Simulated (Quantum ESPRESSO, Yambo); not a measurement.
## CsSnBr3 (Pm-3m): changed settings of a GW run in Yambo

A base run on CsSnBr3 (Pm-3m), then changed inputs.

Program: Yambo 5.3.0. Level of theory: PBE and many-body steps on it, plane waves. Results are calculated unless marked as measured.

Report form: the programs' logs are mostly left out.

**1. The structure**

Symmetry: Pm-3m, No. 221, cubic system. The conventional cell has a = 5.796 Å, b = 5.796 Å, c = 5.796 Å, α = 90.00°, β = 90.00°, γ = 90.00°. Nearest to Cs lie 12 Br at 4.10 Å. Nearest to Sn lie 6 Br at 2.90 Å. Nearest to Br lie 2 Sn at 2.90 Å and 4 Cs at 4.10 Å. Farther neighbours and most contacts between anions are not listed.

As a file:

```xyz
5
Lattice="5.7956 0.0000 0.0000 0.0000 5.7956 0.0000 0.0000 0.0000 5.7956" Properties=species:S:1:pos:R:3 pbc="T T T"
Cs    0.0000    0.0000    0.0000
Sn    2.8978    2.8978    2.8978
Br    2.8978    0.0000    2.8978
Br    2.8978    2.8978    0.0000
Br    0.0000    2.8978    2.8978
```

The lattice is a measured one from papers, the positions are the Materials Project's; both are kept fixed. Spin-orbit coupling is left out unless a step names it.

**2. Base**

This step: Yambo 5.3.0; G0W0 on PBE, plane waves, norm-conserving pseudopotentials.

G0W0 replaces the xc potential by the self-energy, built once from these orbitals. Only a window of levels is corrected, while the sums run over the empty bands that the input names.

Input file gw1.in:

```
HF_and_locXC
gw0
dyson
ppa
em1d
rim_cut
RandQpts= 1000000
RandGvec= 1 RL
EXXRLvcs= 84 Ry
VXCRLvcs= 336 Ry
Chimod= "HARTREE"
% BndsRnXp
 1 | 161 |
%
NGsBlkXp= 7 Ry
% LongDrXp
 1 | 1 | 1 |
%
% GbndRnge
 1 | 161 |
%
DysSolver= "n"
ExtendOut
PPAPntXp= 27.21138 eV
% QPkrange
 10 | 10 | 40 | 43 |
 1 | 1 | 40 | 43 |
%
```

On the command line:

```
$ OMP_NUM_THREADS=1 mpirun -n 16 yambo -F gw1.in -J gw1 -C gw1 > gw1.log
```

Elapsed: 4.4 min, on 16 MPI ranks of Arm Neoverse V2, shared host; peak memory 19 GiB; 70 min of CPU time.

This step gave:

```yaml
g0w0_gap_on_the_points_computed: 1.396 eV
starting_gap_on_the_mesh: 0.3844 eV
k_of_the_valence_top: -0.5, -0.5, -0.5
k_of_the_conduction_bottom: -0.5, -0.5, -0.5
least_direct_g0w0_gap_on_the_computed_points: 1.396 eV
z_at_the_valence_top: 0.7999
z_at_the_conduction_bottom: 0.8077
```

The gap on the mesh goes from 0.38 eV to 1.40 eV, a correction of +1.01 eV.

**3. Pole fitted at another frequency**

gw2.in, as its differences from gw1.in of step 2:

```diff
@@ -23,3 +23,3 @@
 ExtendOut
-PPAPntXp= 27.21138 eV
+PPAPntXp= 5 eV
 % QPkrange
```

On the command line:

```
$ OMP_NUM_THREADS=1 mpirun -n 16 yambo -F gw2.in -J gw2 -C gw2 > gw2.log
```

Elapsed: 4.4 min, on 16 MPI ranks; peak memory 19 GiB; 70 min of CPU time.

Numbers from this step:

- G0W0 gap on the points computed: 1.403 eV
- starting gap on the mesh: 0.3844 eV
- k of the valence top: -0.5, -0.5, -0.5
- k of the conduction bottom: -0.5, -0.5, -0.5
- least direct G0W0 gap on the computed points: 1.403 eV
- Z at the valence top: 0.7466
- Z at the conduction bottom: 0.7516

Against G0W0 in Yambo (4×4×4 mesh, 161 bands, screening to 95.2 eV, Godby-Needs plasmon pole), the gap moves by +0.007 eV.

**4. Field direction**

gw3.in, as its differences from gw2.in of step 3:

```diff
@@ -16,3 +16,3 @@
 % LongDrXp
- 1 | 1 | 1 |
+ 0 | 0 | 1 |
 %
@@ -23,3 +23,3 @@
 ExtendOut
-PPAPntXp= 5 eV
+PPAPntXp= 27.21138 eV
 % QPkrange
```

On the command line:

```
$ OMP_NUM_THREADS=1 mpirun -n 16 yambo -F gw3.in -J gw3 -C gw3 > gw3.log
```

It took 4.4 min on 16 MPI ranks; peak memory 19 GiB; 69 min of CPU time.

This step gave:

* G0W0 gap on the points computed: 1.396 eV
* starting gap on the mesh: 0.3844 eV
* k of the valence top: -0.5, -0.5, -0.5
* k of the conduction bottom: -0.5, -0.5, -0.5
* least direct G0W0 gap on the computed points: 1.396 eV

Against G0W0 in Yambo (4×4×4 mesh, 161 bands, screening to 95.2 eV, Godby-Needs plasmon pole), the gap moves by −0.0001 eV.

**5. Scissors in G**

gw4.in, as its differences from gw3.in of step 4:

```diff
@@ -16,3 +16,3 @@
 % LongDrXp
- 0 | 0 | 1 |
+ 1 | 1 | 1 |
 %
@@ -28 +28,4 @@
 %
+% GfnQP_E
+ 1.0 | 1.0 | 1.0 |
+%
```

On the command line:

```
$ OMP_NUM_THREADS=1 mpirun -n 16 yambo -F gw4.in -J gw4,gw1_W -C gw4 > gw4.log
```

The job ended after 56 s (16 MPI ranks; peak memory 19 GiB).

Numbers from this step:

- G0W0 gap on the points computed: 1.490 eV
- starting gap on the mesh: 0.3844 eV
- k of the valence top: -0.5, -0.5, -0.5
- k of the conduction bottom: -0.5, -0.5, -0.5
- least direct G0W0 gap on the computed points: 1.490 eV
- Z at the valence top: 0.8038
- Z at the conduction bottom: 0.8200

The program's own table gives 1.670 eV, which is too large where the input levels are shifted: this version takes Σc at the unshifted level E₀, yet steps from the shifted one. The value above is the Newton step from E₀, E₀ + Z(Σc + Σx − Vxc), rebuilt from the printed columns.

**6. Damping of G**

gw5.in, as its differences from gw4.in of step 5:

```diff
@@ -28,4 +28,2 @@
 %
-% GfnQP_E
- 1.0 | 1.0 | 1.0 |
-%
+GDamping= 0.01 eV
```

On the command line:

```
$ OMP_NUM_THREADS=1 mpirun -n 16 yambo -F gw5.in -J gw5,gw1_W -C gw5 > gw5.log
```

Wall time 56 s (16 MPI ranks); peak memory 19 GiB; 15 min of CPU time.

This step gave:

```yaml
g0w0_gap_on_the_points_computed: 1.396 eV
starting_gap_on_the_mesh: 0.3844 eV
k_of_the_valence_top: -0.5, -0.5, -0.5
k_of_the_conduction_bottom: -0.5, -0.5, -0.5
least_direct_g0w0_gap_on_the_computed_points: 1.396 eV
```

Against G0W0 in Yambo (4×4×4 mesh, 161 bands, screening to 95.2 eV, Godby-Needs plasmon pole), the gap moves by −0.0001 eV.

**7. Exchange cutoff**

gw6.in, as its differences from gw5.in of step 6:

```diff
@@ -8,3 +8,3 @@
 RandGvec= 1 RL
-EXXRLvcs= 84 Ry
+EXXRLvcs= 8.5 Ry
 VXCRLvcs= 336 Ry
@@ -28,2 +28 @@
 %
-GDamping= 0.01 eV
```

On the command line:

```
$ OMP_NUM_THREADS=1 mpirun -n 16 yambo -F gw6.in -J gw6,gw1_W -C gw6 > gw6.log
```

Wall time 56 s (16 MPI ranks); peak memory 19 GiB.

This step gave:

```yaml
g0w0_gap_on_the_points_computed: 0.8116 eV
starting_gap_on_the_mesh: 0.3844 eV
k_of_the_valence_top: -0.5, -0.5, -0.5
k_of_the_conduction_bottom: -0.5, -0.5, -0.5
least_direct_g0w0_gap_on_the_computed_points: 0.8116 eV
z_at_the_valence_top: 0.7999
z_at_the_conduction_bottom: 0.8077
```

**8. A database that isn't there**

gw8.in, as its differences from gw6.in of step 7:

```diff
@@ -8,3 +8,3 @@
 RandGvec= 1 RL
-EXXRLvcs= 8.5 Ry
+EXXRLvcs= 84 Ry
 VXCRLvcs= 336 Ry
@@ -28 +28,2 @@
 %
+GfnQPdb= "E < ./none/ndb.QP"
```

On the command line:

```
$ OMP_NUM_THREADS=1 mpirun -n 16 yambo -F gw8.in -J gw8,gw1_W -C gw8 > gw8.log
```

Run time: 56 s. Hardware: 16 MPI ranks; peak memory 19 GiB.

The run ended normally, though the input holds a fault or crude settings.

The fault put into this input: a database that isn't there. It printed a gap of 1.40 eV, the value of the sound run: the program fell back on what its files hold, so an unchanged gap is no proof of convergence.

**9. Cutoff typed in the wrong unit**

gw9.in, as its differences from gw8.in of step 8:

```diff
@@ -14,3 +14,3 @@
 %
-NGsBlkXp= 7 Ry
+NGsBlkXp= 7 mRy
 % LongDrXp
@@ -28,2 +28 @@
 %
-GfnQPdb= "E < ./none/ndb.QP"
```

On the command line:

```
$ OMP_NUM_THREADS=1 mpirun -n 16 yambo -F gw9.in -J gw9 -C gw9 > gw9.log
```

The job ended after 2.5 min (16 MPI ranks; peak memory 19 GiB).

The run ended normally, though the input holds a fault or crude settings.

The fault put into this input: cutoff typed in the wrong unit. It printed a gap of 1.83 eV, an artefact of the input.

**10. Side by side**

Times are wall times on 16 MPI ranks of Arm Neoverse V2, shared host, good to a factor of about two.

```tsv
run	mesh	bands	screening cutoff (eV)	DFT gap (eV)	gap on the mesh (eV)	direct (eV)	time
base	4×4×4	161	95.2	0.384	1.396	1.396	4.4 min
pole fitted at another frequency	4×4×4	161	95.2	0.384	1.403	1.403	4.4 min
field direction	4×4×4	161	95.2	0.384	1.396	1.396	4.4 min
scissors in G	4×4×4	161	95.2	0.384	1.490	1.490	56 s
damping of G	4×4×4	161	95.2	0.384	1.396	1.396	56 s
exchange cutoff	4×4×4	161	95.2	0.384	0.812	0.812	56 s
```

**11. Results**

| Quantity | Value |
| --- | --- |
| base | 1.396 eV |
| pole fitted at another frequency | 1.403 eV |
| field direction | 1.396 eV |
| scissors in G | 1.490 eV |
| damping of G | 1.396 eV |
| exchange cutoff | 0.812 eV |
| known limits | not at the basis limit; no spin-orbit coupling; coarse k mesh |

In words: Pole fitted at another frequency: +0.007 eV against base (keys changed: PPAPntXp). Field direction: no change against base (keys changed: LongDrXp). Scissors in G: +0.094 eV against base (keys changed: GfnQP_E). Damping of G: no change against base (keys changed: GDamping). Exchange cutoff: −0.584 eV against base (keys changed: EXXRLvcs). Bands and cutoff are finite, so the gap is not at the basis limit. The miss can reach some tenths of an eV and take either sign; the mesh is an error of its own. In the G0W0 runs levels were corrected at 2 k points alone, so a gap called «on the mesh» is the least over those, and an edge elsewhere would be missed. The 4×4×4 mesh is coarse for this cell, which bears on the long-range parts of exchange and screening. This is the ideal cubic cell; many perovskites, halides above all, are cubic only on average, and local tilts or off-centring can widen the gap. The many-body steps are scalar-relativistic: spin-orbit coupling is not in them.

[Paths, hosts, dates, memory and timing lines, banners, echoed tables and standing remarks are left out of the program output.]

[Logs are printed without paths, hosts, clocks, repeated set-up lines and the standing remarks that a program may print on its own settings, such as how far it seeks lower states.]

[Runs of the session that timed out or met a known fault of the program may be left out.]

[Hosts, paths, dates, database ids (printed as entryN), source tags and the programs' standing remarks are cut or masked in the printed files.]

[This study's Quantum ESPRESSO runs used version 7.5.]
